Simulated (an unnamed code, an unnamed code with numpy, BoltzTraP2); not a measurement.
# TePb: band edges, effective masses and transport, part 3 of 4

Aim: where do the bands of TePb have their extrema, how heavy are electrons and holes, and what Seebeck coefficient follows?

unnamed code; DFT LDA, scalar-relativistic, plane waves, PAW.

So far, gap on the ground-state mesh (eV): step 2 (a first look on a coarse mesh) 0.651; step 3 (relaxing the structure, k-mesh 8×8×8) 0.572; step 4 (relaxation, k-mesh 10×10×10) 0.568; step 5 (tighter thresholds) 0.570; step 9 (effective masses) 0.570.

## (10) Transport from the interpolated bands

The bands are interpolated by star functions and summed on a fine mesh. With rigid bands and one relaxation time τ, the Seebeck coefficient is free of τ and the conductivities scale with it.

This step: DFT LDA, scalar-relativistic, plane waves, PAW (unnamed code with numpy post-processing).

Numbers from this step:

- hole density-of-states mass at 300 K: 0.31 m_e, all valleys
- electron density-of-states mass at 300 K: 0.313 m_e, all valleys; rough where light
- gap used: 0.5696 eV

Rigid bands, constant relaxation time; rows that the mesh does not resolve are left out; x, y and z agree. Transport, by row, the first 40 of 45 rows:

```
T (K)  doping (cm^-3, + holes)  mu - E_VBM (eV)  S x (uV/K)  sigma/tau x (1/(Ω m s))  kappa_e/tau x (W/(m K s))  S² sigma/tau x (W/(m K² s))  R_H, B along z (cm³/C)  Lorenz number (1e-8 V²/K²)  conductivity mass (m_e)  minority/majority carriers  mean S with tau ~ 1/DOS (uV/K)
  300                 -1.00e21           0.9954       -53.2                  1.11e20                    8.49e14                      3.13e11                 4.71e-4                        2.55                    0.254                    8.20e-20                           -13.3
  300                 -3.00e20           0.8352       -60.6                  3.47e19                    2.56e14                      1.28e11                 -0.0104                        2.46                    0.244                    1.30e-16                           -20.9
  300                 -1.00e20           0.7352       -82.4                  1.31e19                    1.00e14                      8.92e10                 -0.0432                        2.55                    0.215                    1.90e-14                           -14.6
  300                 -3.00e19           0.6569      -114.6                  4.88e18                    3.49e13                      6.41e10                  -0.179                        2.38                    0.173                    1.30e-12                           -45.1
  300                 -3.00e18           0.5647      -258.8                  6.06e17                    3.71e12                      4.06e10                   -1.95                        2.04                    0.139                    4.70e-10                          -185.8
  300                 -1.00e18           0.5331        -348                  2.07e17                    1.24e12                      2.51e10                   -5.89                        1.99                    0.136                     4.80e-9                          -275.3
  300                 -1.00e17            0.472      -543.8                  2.09e16                    1.24e11                       6.19e9                   -59.1                        1.97                    0.135                     5.10e-7                          -471.4
  300                  1.00e17           0.0973       560.4                  2.48e16                    1.98e11                       7.77e9                    54.7                        2.66                    0.114                     5.10e-7                           477.1
  300                  1.00e18           0.0363       365.7                  2.45e17                    1.98e12                      3.27e10                    5.46                         2.7                    0.115                     4.80e-9                           280.8
  300                  3.00e18           0.0048       278.8                  7.18e17                    6.00e12                      5.58e10                    1.81                        2.79                    0.118                    4.80e-10                           190.5
  300                  1.00e20          -0.1393       149.2                  1.68e19                    1.54e14                      3.75e11                  0.0436                        3.06                    0.167                    5.40e-14                           -14.8
  300                  3.00e20          -0.1933       119.4                  4.52e19                    3.03e14                      6.44e11                  0.0126                        2.24                    0.187                    2.20e-15                             3.7
  300                  1.00e21           -0.278        61.7                  1.26e20                    8.76e14                      4.82e11                 0.00282                        2.31                    0.223                    2.50e-17                            23.7
  600                 -1.00e21            0.978      -103.9                  1.13e20                    1.88e15                      1.22e12                 2.90e-4                        2.77                    0.249                    1.70e-10                           -25.6
  600                 -3.00e20           0.8149      -126.4                  3.46e19                    5.86e14                      5.53e11                -0.00779                        2.82                    0.244                     1.40e-8                           -36.4
  600                 -1.00e20           0.7054      -164.2                  1.27e19                    2.12e14                      3.42e11                 -0.0385                        2.78                    0.222                     3.40e-7                           -56.9
  600                 -3.00e19            0.614      -225.6                  4.27e18                    6.95e13                      2.17e11                   -0.16                        2.71                    0.198                     6.60e-6                          -115.6
  600                 -1.00e19           0.5459      -301.7                  1.51e18                    2.41e13                      1.38e11                  -0.517                        2.66                    0.186                     7.40e-5                          -192.9
  600                 -3.00e18           0.4791      -396.4                  4.67e17                    7.91e12                      7.34e10                   -1.76                        2.82                    0.181                     9.00e-4                            -289
  600                 -1.00e18           0.4213      -476.5                  1.60e17                    4.34e12                      3.62e10                   -5.17                        4.54                    0.178                      0.0082                            -374
  600                 -1.00e17           0.3238      -240.3                  3.35e16                    9.53e12                       1.93e9                   -11.8                        47.4                        -                        0.35                            -279
  600                  1.00e17           0.2699       386.1                  3.45e16                    9.36e12                       5.15e9                    11.2                        45.2                        -                        0.35                           200.8
  600                  1.00e18           0.1727       587.4                  1.70e17                    5.13e12                      5.87e10                    4.59                        5.03                    0.167                      0.0083                           400.1
  600                  3.00e18           0.1158       505.7                  5.00e17                    1.05e13                      1.28e11                    1.57                        3.48                    0.169                     9.20e-4                           318.7
  600                  1.00e19           0.0518       409.7                  1.64e18                    3.20e13                      2.75e11                   0.463                        3.25                    0.172                     8.10e-5                           220.7
  600                  3.00e19          -0.0091       330.1                  4.75e18                    8.81e13                      5.17e11                   0.147                        3.09                    0.178                     8.30e-6                           136.8
  600                  1.00e20          -0.0813         257                  1.47e19                    2.43e14                      9.73e11                  0.0392                        2.75                    0.191                     6.10e-7                            62.2
  600                  3.00e20           -0.155         196                  4.05e19                    5.81e14                      1.56e12                  0.0109                        2.39                    0.209                     4.90e-8                            27.1
  600                  1.00e21          -0.2554       131.6                  1.18e20                    1.68e15                      2.05e12                 0.00205                        2.37                    0.238                     2.10e-9                            32.1
  900                 -1.00e21           0.9497      -151.8                  1.16e20                    2.93e15                      2.67e12                 1.71e-4                        2.81                    0.243                     5.20e-7                           -42.9
  900                 -3.00e20           0.7788      -193.7                  3.50e19                    9.82e14                      1.31e12                -0.00525                        3.12                    0.242                     1.60e-5                           -63.1
  900                 -1.00e20           0.6563      -246.9                  1.23e19                    3.59e14                      7.50e11                 -0.0284                        3.25                    0.229                     2.30e-4                          -105.3
  900                 -3.00e19           0.5451      -321.6                  3.90e18                    1.31e14                      4.04e11                  -0.118                        3.73                    0.217                      0.0032                          -179.9
  900                 -1.00e19           0.4558      -373.4                  1.40e18                    9.39e13                      1.96e11                  -0.344                        7.43                    0.207                       0.029                          -250.4
  900                 -3.00e18            0.377      -271.8                  6.22e17                    1.41e14                      4.60e10                  -0.572                        25.2                        -                        0.22                          -255.4
  900                 -1.00e18           0.3389       -84.3                  4.96e17                    1.69e14                       3.53e9                   -0.36                        37.9                        -                        0.58                          -183.9
  900                 -1.00e17           0.3196          42                  4.78e17                    1.75e14                       8.46e8                  -0.132                        40.6                        -                        0.95                            -119
  900                  1.00e17           0.3152        71.4                  4.78e17                    1.75e14                       2.44e9                 -0.0756                        40.6                        -                        0.95                            -102
  900                  1.00e18            0.296       197.9                  4.96e17                    1.69e14                      1.94e10                   0.161                        37.9                        -                        0.58                           -19.7
  900                  3.00e18           0.2582       385.9                  6.22e17                    1.40e14                      9.26e10                   0.419                          25                        -                        0.22                           138.9
```

Mean of the diagonal. The Seebeck coefficient by p-type doping:

```
p-type doping (cm^-3)  300 K (μV/K)  600 K (μV/K)  900 K (μV/K)
               1.0e17           560           386          71.4
               1.0e18           366           587           198
               3.0e18           279           506           386
               1.0e19             -           410           488
               3.0e19             -           330           431
               1.0e20           149           257           340
               3.0e20           119           196           262
               1.0e21          61.7           132           184
```

The density of states has structure finer than the step of the table below, so its rows give means over 0.1 eV, whole bins alone (the curve runs from -1.5 to 2.06 eV). Peaks (eV: height): -1.48: 1.91, -0.52: 2.95, 1.48: 1.95.

Density of states against energy, zero at the valence-band maximum; means over each step:

energy (eV), density of states (states/eV/cell) and a bar:
```
     -1.4       1.71 #####################
     -1.3       1.66 ####################
     -1.2       1.66 ####################
     -1.1       1.67 #####################
     -1.0       1.63 ####################
     -0.9       1.43 ##################
     -0.8       1.14 ##############
     -0.7       1.30 ################
     -0.6       1.70 #####################
     -0.5       2.44 ##############################
     -0.4       1.58 ###################
     -0.3       0.74 #########
     -0.2       0.39 #####
     -0.1       0.04 
      0.0       0.01 
      0.1       0.00 
      0.2       0.00 
      0.3       0.00 
      0.4       0.00 
      0.5       0.00 
      0.6       0.01 
      0.7       0.06 #
      0.8       0.14 ##
      0.9       0.24 ###
      1.0       0.44 #####
      1.1       0.68 ########
      1.2       1.23 ###############
      1.3       1.57 ###################
      1.4       1.71 #####################
      1.5       1.82 ######################
      1.6       1.69 #####################
      1.7       1.47 ##################
      1.8       1.35 #################
      1.9       1.29 ################
      2.0       1.25 ###############
```

The hot, lightly doped rows show conduction by both carriers. Its onset is set by the gap, which a semilocal level does not get right.

Settings: bands on 18×18×18 points, 1247 star functions (5 a point), sums on 108×108×108; no shift of the gap.

The thermal density-of-states mass of electrons, 0.31 mₑ, agrees with 0.32 mₑ from the curvature and the valley count.

Wall times in the study that this comes from, which may hold more runs than are used here (unnamed code, LDA, TePb, 2 atoms, cutoff 420 eV), all on 2 threads of AMD EPYC 9R45 (Zen 5), shared host:

| run | k-mesh | dense mesh | runs | wall time |
| --- | --- | --- | --- | --- |
| SCF | 6×6×6 | – | 1 | 0.32 s |
| cell relaxation | 8×8×8 | – | 1 | 1.6 s |
| cell relaxation | 10×10×10 | – | 2 | 1.8 to 2.1 s each |
| SCF, dense-mesh levels and bands, from a saved state | 10×10×10 | 18×18×18 | 1 | 2.2 s |
| SCF and states at listed k-points, from a saved state | 10×10×10 | – | 3 | 0.81 to 1.7 s each |

(Continued in part 4 of 4.)

[Launcher and loader lines and one remark on files are left out of these logs.]

[Logs are printed without paths, hosts, clocks, repeated set-up lines and the standing remarks that a program may print on its own settings, such as how far it seeks lower states.]

[Hosts, paths, dates, database ids (printed as entryN), source tags and the programs' standing remarks are cut or masked in the printed files.]
